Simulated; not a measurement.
# The substitutional impurity Al_B in BP (F-43m) at charge −1, part 2 of 2

How does the lattice of BP (F-43m) respond to Al_B at charge −1, and which states lie at the filling edge? The model is a cell of 54 host atoms with 1 B taken out and 1 Al put in.

Plane-wave PAW DFT, r2SCAN; relaxation and single points of a defect supercell at fixed charge in a uniform background.

So far: Starting point; Relaxing the atoms, r2SCAN.

**3. Single point on the relaxed structure**

Level of this step: plane-wave PAW DFT, r2SCAN; single point of a charged defect supercell on the structure relaxed with r2SCAN; PAW set soft_1.

This run also reports how far each state near the gap is spread, and the spin density at the nuclei.

qm1_M1.point/input.yaml reads:

```yaml
crystal:
  checkpoint: "../qm1_M1.relax.run"
  host: checkpoint
total_charge: -1
basis:
  ecutwfc: 500
  xc_grid: 2
hamiltonian:
  xc: r2scan
  pseudopotentials: { kind: paw, paw: { folder: soft_1 } }
kpoints:
  mp_grid: { grid: [2, 2, 2], shift: [0.5, 0.5, 0.5] }
magnetization:
  spin_polarized: true
  initial_magnetization: 1
  spin_locking: { lock_magnetization: hard }
scf:
  occupations: { method: fixed }
  max_iter: 100
output:
  forces: true
  eigenvalues: true
  charged_corrections:
    epsilon: 9.31
    static_epsilon: 9.42
    defect_position: [0.666667, 0.333333, 0.666667]
  eigenstates: { localisation: true }
  populations: true
  efg: {}
  band_densities: [{ bands: [v1, v1] }, { bands: [c1, c1] }]
  write_density: true
  write_potential: true
  volumetric_format: npy
  elf: true
checkpoint:
  read: "../qm1_M1.relax.run"
  write: "../qm1_M1.point.run"
  compress: false
  write_wavefunctions: false
  write_every: 100000
```

On the command line:

```sh
$ dft run input.yaml --threads 4 --pin off --max-ram 7536MiB --backend cpu --events-out ev --progress --plain --runs-dir out
```

Numbers of over 12 decimals in the logs are rounded to 6 here.

What it wrote:

```text
[...]
crystal.checkpoint: the structure is that of <dir>, a `relax` run, at its step 6: its result, under r2scan at a charge of -1 e; 54 atoms read, 0 with a starting moment; crystal.structure_sha256 for this input is
[...]
Crystal: 54 atoms, lattice volume = 630.129 Å³
Basis set: ecut = 500 eV, 16049 PW (Γ), exchange–correlation on 144×144×144 points (8 copies of the dense FFT grid, shifted against one another)
Bands: 163, of which v1, the nominal top of the filled ones, is band 109 counted from 1 (108 counted from 0)
Symmetry: 1 space group operations
[...]
k-points: 4 of 8 (time reversal used)
[...]
Stability of the state it starts from, as read at its close in the collinear treatment: not read, because the mixer in use, unlike msr1, does not test its closes by its own steps (another_mixer); its run was given moments
Starting moments: Σ|m| = 1 μB on 54 of 54 sites; this step starts from the density that it was given
[...]
SCF iter   1: F=—  HF=-25121.097197 eV  |F-HF|=—  |Δ(HF+E_count)|=         —  Δρ=9.52e-7 (↑9.51e-7 ↓9.52e-7)  dr2=1.91e-8  dr2_τ=7.60e-11  dr2_m=2.49e-12  M=1.000 μB ∫|m|=1.012 μB  β_m=1.20  ethr=2.79e-11  ⟨swp⟩=3.2  Hψ=3068  notcnv=0
[...]
SCF iter   2: F=-25121.097197 eV  HF=-25121.097197 eV  |F-HF|=4.38e-9  |Δ(HF+E_count)|=   3.35e-9  Δρ=7.24e-7 (↑7.24e-7 ↓7.24e-7)  dr2=1.08e-8  dr2_τ=4.34e-11  dr2_m=3.27e-13  M=1.000 μB ∫|m|=1.012 μB  ethr=8.78e-12  ⟨swp⟩=8.0  Hψ=5862  notcnv=0
SCF 1 converged in 2 iterations: F = -25121.097197 eV  dr2 = 1.08e-8
[...]
this state was not tested for a lower state beside it, because the mixer in use, unlike msr1, does not test its closes by its own steps (another_mixer; see scf.mixing.algorithm and scf.lower_state_search)
SCF converged after 2 iterations
Magnetization: 1.0000 μB (109.0000 up, 108.0000 down)
Absolute magnetization: 1.0129 μB (∫|ρ↑−ρ↓|, with the PAW one-centre terms)
[...]
Per-site moments (μB) at R_I (Å): [(0.0057121, 0.808392), (0.00483609, 0.793635), (0.00604297, 0.808834), [... 51 left out ...]
Free energy (F): -25121.097197 eV
[...]
Internal energy: -25121.097197 eV  (E = F + TS)
E sigma→0 (E₀):  -25121.097197 eV
Fermi energy:    11.049214 (↑ 11.058118, ↓ 9.238037) eV
[...]
--- Forces (eV/Å), atoms counted from 1 ---
  atom   1  B      0.00106476     0.00090418    -0.00097287
  atom   2  P     -0.00211521     0.00613186     0.00253984
  [... 19 atoms left out ...]
  atom  22  P      0.01371307     0.00519031     0.00811513
  [... 1 atom left out ...]
  atom  24  P      0.00214199     0.00069491     0.00675456
  atom  25  B     -0.00198433     0.00101853    -0.00071094
  [... 2 atoms left out ...]
  atom  28  P      0.00449998     0.00857891    -0.00145204
  atom  29  B     -0.00155389     0.00047557    -0.00110797
  [... 7 atoms left out ...]
  atom  37  B      0.00530296     0.00390591    -0.00592066
  [... 2 atoms left out ...]
  atom  40  P      0.00662532    -0.00604562     0.00272037
  atom  41  B      0.00043567     0.00640449    -0.00315018
  [... 1 atom left out ...]
  atom  43  B     -0.00199200    -0.00011617    -0.00106287
  [... 3 atoms left out ...]
  atom  47  Al    -0.00805132    -0.00609666    -0.00720773
  [... 7 atoms left out ...]
  max |Σ_I F_I| component: 2.27e-3 eV/Å
--- PAW observables at the nuclei: V_zz in 10²¹ V/m², potentials from the cell's mean, atoms counted from 1 ---
  [... 42 lines on atoms farther from the defect left out ...]
  atom  22  P  V_zz =    -5.496995   η = 0.0017   by run symmetry: allowed
            electrostatic potential = -1496.185795 V   contact ρ = 16083.532458 e/Å³   contact ρ_s (e/Å³): all electrons +0.206685, valence +0.203325
  [... 2 lines on atoms farther from the defect left out ...]
  atom  24  P  V_zz =    -5.831615   η = 0.0328   by run symmetry: allowed
[...]
atom  25  B  V_zz =    -0.239364   η = 0.2803   by run symmetry: allowed
[...]
atom  28  P  V_zz =    -5.830111   η = 0.0333   by run symmetry: allowed
[...]
atom  29  B  V_zz =    -0.174315   η = 0.1518   by run symmetry: allowed
[...]
atom  37  B  V_zz =    -0.237691   η = 0.2805   by run symmetry: allowed
[...]
atom  40  P  V_zz =    -5.829125   η = 0.0312   by run symmetry: allowed
[...]
atom  41  B  V_zz =    -0.175677   η = 0.1614   by run symmetry: allowed
[...]
atom  43  B  V_zz =    -0.212982   η = 0.1620   by run symmetry: allowed
[...]
atom  47  Al V_zz =    +0.051525   η = 0.0531   by run symmetry: allowed
[...]
--- Charged-cell corrections in eV (Makov–Payne, q = -1.000 e, ε = 9.310 of the electrons, 9.420 with the ions) ---
[...]
E_corr1          = +0.260537  (monopole, q²α_M/2εL)
  F Makov-Payne    = n/a  (the rows are of the electrons' constant alone; dft place-levels tells what screens the charge)
[...]
--- Band table (eV; the first three rows and the last of 8) ---
[...]
[... further k-points left out ...]
--- Löwdin populations: 54 sites ---
  site symbol       q [e]    m [muB]
     0      B      3.6531     0.0163
     1      P      4.2867     0.0154
  [... 19 atoms left out ...]
    21      P      4.5812     0.0121
  [... 1 atom left out ...]
    23      P      4.5829     0.0077
    24      B      3.6592     0.0129
  [... 2 atoms left out ...]
    27      P      4.5828     0.0077
    28      B      3.6617     0.0184
  [... 7 atoms left out ...]
    36      B      3.6592     0.0129
  [... 2 atoms left out ...]
    39      P      4.5828     0.0078
    40      B      3.6618     0.0184
  [... 1 atom left out ...]
    42      B      3.6612     0.0168
  [... 3 atoms left out ...]
    46     Al      2.6327     0.0300
  [... 7 atoms left out ...]
  spilling = 0.009024 (of n_electrons = 217.000000)
--- Band densities, each state counted as filled ---
  window                                       electrons  max residual (eV)  cut levels
  bands: [v1, v1]                    1.000000 + 1.000000             1.3e-5           0
  bands: [c1, c1]                    1.000000 + 1.000000             1.6e-5           2
```

Run time: 49 s. Hardware: 4 threads of Arm Neoverse V2, shared host; peak memory 3 GiB.

From eigenstates.tsv, first k-point; energies on the run's zero. The participation number counts the atoms that a state is spread over, of 54; bands count from 0.

| spin | band | energy (eV) | occupation | participation | largest share on | share |
| --- | --- | --- | --- | --- | --- | --- |
| down | 102 | 7.906 | 1.00 | 42.7 | P46 | 0.04 |
| down | 103 | 8.355 | 1.00 | 34.7 | P28 | 0.09 |
| down | 104 | 8.356 | 1.00 | 34.7 | P24 | 0.08 |
| down | 105 | 8.529 | 1.00 | 30.6 | P22 | 0.10 |
| down | 106 | 9.238 | 1.00 | 38.8 | P28 | 0.07 |
| down | 107 | 9.238 | 1.00 | 38.8 | P24 | 0.07 |
| down | 108 | 11.126 | 0.00 | 53.5 | B21 | 0.02 |
| down | 109 | 11.160 | 0.00 | 53.3 | P44 | 0.02 |
| down | 110 | 11.160 | 0.00 | 53.3 | P12 | 0.02 |
| down | 111 | 11.454 | 0.00 | 50.9 | P52 | 0.03 |
| down | 112 | 11.455 | 0.00 | 50.9 | P46 | 0.03 |
| up | 103 | 8.339 | 1.00 | 34.8 | P28 | 0.09 |
| up | 104 | 8.339 | 1.00 | 34.8 | P24 | 0.07 |
| up | 105 | 8.502 | 1.00 | 30.8 | P22 | 0.10 |
| up | 106 | 9.222 | 1.00 | 39.0 | P28 | 0.07 |
| up | 107 | 9.223 | 1.00 | 39.0 | P24 | 0.07 |
| up | 108 | 11.058 | 1.00 | 53.4 | B21 | 0.02 |
| up | 109 | 11.116 | 0.00 | 53.2 | P44 | 0.02 |
| up | 110 | 11.117 | 0.00 | 53.2 | P12 | 0.02 |
| up | 111 | 11.411 | 0.00 | 50.8 | P30 | 0.03 |
| up | 112 | 11.411 | 0.00 | 50.8 | P46 | 0.03 |
| up | 113 | 11.496 | 0.00 | 46.2 | P48 | 0.03 |

Valence electrons by atom (Löwdin), nearest atoms first, with the excess over far atoms of the same element, which can also hold differences between inequivalent host sites (the log counts sites from 0):

```csv
atom,distance from the centre (Å),electrons,excess
Al47,0.00,2.633,-
P24,2.18,4.583,0.282
P28,2.19,4.583,0.282
P22,2.19,4.581,0.280
P40,2.19,4.583,0.282
B37,3.24,3.659,0.007
B25,3.24,3.659,0.007
B43,3.25,3.661,0.009
```

The atoms' spheres hold 0.28 of the 1 μB, none over 0.01 μB.

Isotropic hyperfine couplings from the contact spin densities (Fermi contact term with core polarisation, no dipolar part), the largest:

```
atom  isotope  distance from the centre (Å)  contact spin density (e/Å³)  A (MHz)
 P14      31P                          5.89                        0.266     71.3
Al47     27Al                          0.00                        0.374     64.5
 P48      31P                          5.89                        0.208     55.7
 P22      31P                          2.19                        0.207     55.5
 P42      31P                          3.76                        0.177     47.6
 P46      31P                          3.76                        0.175     47.0
 P30      31P                          3.76                        0.175     46.9
 P34      31P                          4.94                        0.170     45.6
 P20      31P                          4.94                        0.168     45.0
  P4      31P                          4.94                        0.167     44.9
```

Spin density in the ac plane at fractional y = 0.333, through the centre, with atoms of B and Al within 0.45 Å of it.

Ten even steps from '_' (-0.28 × 1e-3 e/Å³) to '@' (6.12 × 1e-3 e/Å³), each cell a mean:
```
..----..____......::====::......::::..::--::______....
..........--::..__..----::....__________......::..____
______..::++==..____..::......__________..::--++==..__
______..::====..____....................::::==++==..__
........::----..__..............::====----------::....
++--::....::--==----::........::::==****++--::::....--
####==::....--++++####--..__..::::::==####==::..____--
==##++::____::----++@@**::__..::::....==**++::______..
::----..____......::****::____::--::..::====::____..::
--::......::::..____::--::....::----::::::--::____..::
........--++==::______....::::..::::::::::......__....
........--**++::______....::::..______................
........::----::..................................::..
--::........::::--==--::::......--++==--........::----
++==::..__..::::--####==::..____--##@@##--......::--==
--++--..____..::::==##++::..____..::**%%++..____....::
..::::........::::::--==::..______..--++==..________..
........::==--::::::::::::::--::....--++==::..........
__......::++**--......::--++**==::....::------====::..
________..--==--..____..::==++==..____..::::--==--::__
....____....::....____....::::::..__..................
--::....____....::::::............::==--::....____..--
##**--..____..::::====::........::--####==::..____..--
==##++..____......--**==......::--::==##**::______....
```
Columns run along a (9.6 Å), rows up along c (9.6 Å). Atoms in or near the plane, at fractional coordinates: B at (0.00, 0.00), B at (0.00, 0.33), B at (0.00, 0.67), B at (0.33, 0.00), B at (0.33, 0.33), B at (0.33, 0.67), B at (0.67, 0.00), B at (0.67, 0.33), Al at (0.67, 0.67).

Electrostatic potential energy in the ac plane at fractional y = 0.333, through the centre, with atoms of B and Al within 0.45 Å of it. With pseudopotentials it is smooth inside the atoms' cores, unlike the true potential.

Ten even steps from '_' (-32 eV) to '@' (12 eV), each cell a mean:
```
____++%%########::__..**##****####--__..++%%########::
++==##%%**--==**##++++##%%**--==####**++##%%**--==**##
%%%%@@%%##--..==##%%@@@@@@##++==**%%@@@@@@%%**--..==##
@@@@@@@@%%**====##@@@@@@@@@@%%####%%@@@@@@@@%%**====##
@@@@@@@@@@@@####%%@@@@@@@@@@@@%%%%%%@@@@@@@@@@@@%%##%%
%%@@@@@@@@@@%%####%%@@@@@@@@%%##****##%%@@@@@@@@%%####
--##@@@@@@@@%%--..--##@@@@@@%%****%%##**%%@@@@@@%%++..
__::##@@@@@@%%--____--%%@@@@@@##**@@@@##**%%@@@@%%++__
____++%%######**::__..**%%%%%%%%**##@@%%**##%%%%%%##--
++==**##**--==**##++==####**++####******++##%%**++**##
%%%%%%%%##--..==##%%%%%%%%**--==##%%######%%%%**--==**
%%@@@@@@%%**====##@@@@@@@@%%++==**%%@@@@@@@@@@%%++==**
%%@@@@@@@@%%####%%@@@@@@@@@@%%####%%@@@@@@@@@@@@%%####
%%@@@@@@@@@@%%####%%@@@@@@@@@@%%####%%@@@@@@@@@@%%####
--##@@@@@@@@%%==..--##@@@@@@@@%%==::==##@@@@@@@@%%++::
__::##@@@@@@%%==____::##@@@@@@%%==____--%%@@@@@@%%==__
____++%%########::____**%%######**::____**%%########::
====**##**--==**##++==##%%**--==**##====**%%**--==**##
%%%%%%%%**::..==##%%%%%%%%**--..==##%%%%%%%%**--..==##
@@@@@@@@%%**====##@@@@@@@@%%**====##@@@@@@@@%%**====##
@@@@@@@@@@%%####%%@@@@@@@@@@%%####%%@@@@@@@@@@%%####%%
%%@@@@@@@@@@%%####%%@@@@@@@@@@%%####%%@@@@@@@@@@%%####
--##@@@@@@@@%%--..--##@@@@@@@@%%--..::##@@@@@@@@%%==..
__::##@@@@@@%%--____::%%%%%%%%%%==____::##@@@@@@%%==__
```
Columns run along a (9.6 Å; values clipped at the 3rd and 97th percentile), rows up along c (9.6 Å). Atoms in or near the plane, at fractional coordinates: B at (0.00, 0.00), B at (0.00, 0.33), B at (0.00, 0.67), B at (0.33, 0.00), B at (0.33, 0.33), B at (0.33, 0.67), B at (0.67, 0.00), B at (0.67, 0.33), Al at (0.67, 0.67).

ELF of down spins in the ac plane at fractional y = 0.333, through the centre, with atoms of B and Al within 0.45 Å of it. It is the smooth field of the valence electrons, not physical close to the nuclei.

Ten even steps from '_' (0.03) to '@' (0.93), each cell a mean:
```
__--%%@@%%##%%%%++..--%%@@##**%%@@++..--%%@@####%%@@++
**==%%@@@@**##@@@@**==##%%%%++**%%%%**++%%@@@@**##@@@@
##==++##%%**==##%%##====**####**####**==++##%%**==##%%
++::::--++########++::..::++%%@@@@%%++::..--++########
**::____::**%%@@%%**::____--##@@@@@@##::____::**%%@@%%
##--..____==##@@@@##--____..--**%%%%**--______--##@@@@
====--::..--++++======::..::::::........::::..::==++==
__--##**++**##++____--**++++****..__..__==##++++**++..
..::%%@@%%##%%%%++__--%%%%##%%@@##::____**@@%%####%%++
**==##@@@@**##@@%%++==%%@@%%##@@@@%%--__++@@@@%%##%%@@
##++++##%%**==##%%**==**%%##++**@@@@**::==%%@@%%****%%
**==::--++########++::::==******####**--..==**####****
**--..__::**%%@@%%**::__..--**%%%%##++::____::++##%%%%
##==..____--##@@@@##--____..==##@@%%**--______--**%%@@
++==--....--++++======--....--++++======--::..--++++==
__--****==++##++____--##**++++**==____--****++**##++..
__::%%@@####%%%%++..::%%@@####%%%%==__--%%@@####%%%%++
++==%%@@@@**##@@@@**==%%@@%%**##@@@@**==%%@@%%**##@@@@
##++**%%%%**==##%%##==++##%%**==##%%##++++##%%**==##%%
++--::--++########++::..--++**######++--::--++########
++::____::**@@@@%%++::____::++%%@@%%**::____::**%%@@%%
##--______==##@@%%**--____..--**@@@@##==..____--##@@@@
====--....--++++----====----==++==--====--::..--++++==
__--****++**##==____--####****##++____--****++**##++__
```
Columns run along a (9.6 Å), rows up along c (9.6 Å). Atoms in or near the plane, at fractional coordinates: B at (0.00, 0.00), B at (0.00, 0.33), B at (0.00, 0.67), B at (0.33, 0.00), B at (0.33, 0.33), B at (0.33, 0.67), B at (0.67, 0.00), B at (0.67, 0.33), Al at (0.67, 0.67).

From the caveats of place-levels on the r2SCAN run of this state at a 2×2×2 shifted mesh, each cut to its opening words:

- charge −1 (1 μB): it parts from the run at its places by a charge that spreads by about 3.6 Å along one vector (1.4 Å or more is wide), by its potential at epsilon 9.31, taken [...]
- charge −1 (1 μB): a band-filling correction moves a carrier to the host's band edge, which changes its energy by -0.418 eV
- charge −1 (1 μB): its alignment with the host at atomic sites is doubtful: the mean over the far sites moves by +0.0632 eV from their farther parts to their nearer, more than [...]
- charge −1 (1 μB): flagged: stability check not made

**4. What came out**

```json
{
  "charge": "−1",
  "total moment": "1.00 μB, locked in the input",
  "energy gained in the first finished relaxation of this state as set up": "4.50 eV, from the randomly displaced start",
  "largest displacement from the ideal sites": "0.22 Å",
  "neighbours of Al47": "P 2.18, P 2.18, P 2.18, P 2.19, B 3.25, B 3.25, B 3.25, B 3.25, B 3.25, B 3.25, B 3.25, B 3.25, B 3.25, B 3.25 Å",
  "move of Al47 off its site": "0.00 Å",
  "states at the filling edge": "highest filled above lowest empty"
}
```

At charge −1 the cell relaxes by 4.50 eV from its start (a figure that depends in part on that start) in its first finished relaxation; after the last one (r2SCAN) atoms stand up to 0.22 Å from the ideal sites. place-levels (r2SCAN) holds charge −1 at 1 μB, and puts (0/−1) at 1.44 eV (with band filling) above the valence top, with a gap of 1.41 eV. The energy fell by 4.503 eV from the randomly displaced start; against the sites as typed, P28 ends farthest off, by 0.22 Å, once the mean shift is taken out. Against a neutral run at the same places, place-levels reads the difference in charge as wide (3.60 Å where it is widest against the cell, wide from 1.36 Å); the carrier so read can be that of either run. Under r2SCAN at a 2×2×2 shifted mesh, the highest filled level lies above the lowest empty one, over k-points or spin channels, which fixed occupations don't describe. Under r2SCAN at a 2×2×2 shifted mesh, the place-levels run that reads this state adds a band-filling term of -0.42 eV, which it does where it finds carriers beyond a band edge of the host. Under r2SCAN the spin or a carrier reads as spread out; as far as it is, those hyperfine couplings shrink as the cell grows and aren't those of a centre alone. Limits: r2SCAN makes the gap too small and tends to spread out bound carriers.

[Logs are printed without paths, hosts, clocks, repeated set-up lines and the standing remarks that a program may print on its own settings, such as how far it seeks lower states.]

[Hosts, paths, dates, database ids (printed as entryN), source tags and the programs' standing remarks are cut or masked in the printed files.]

[A defect's name tells the site on which it was built; relaxed atoms can leave that site.]

[For some hosts the program warned that the k-mesh of the response run may be too coarse for force constants and the static dielectric constant; such warnings are not shown here.]
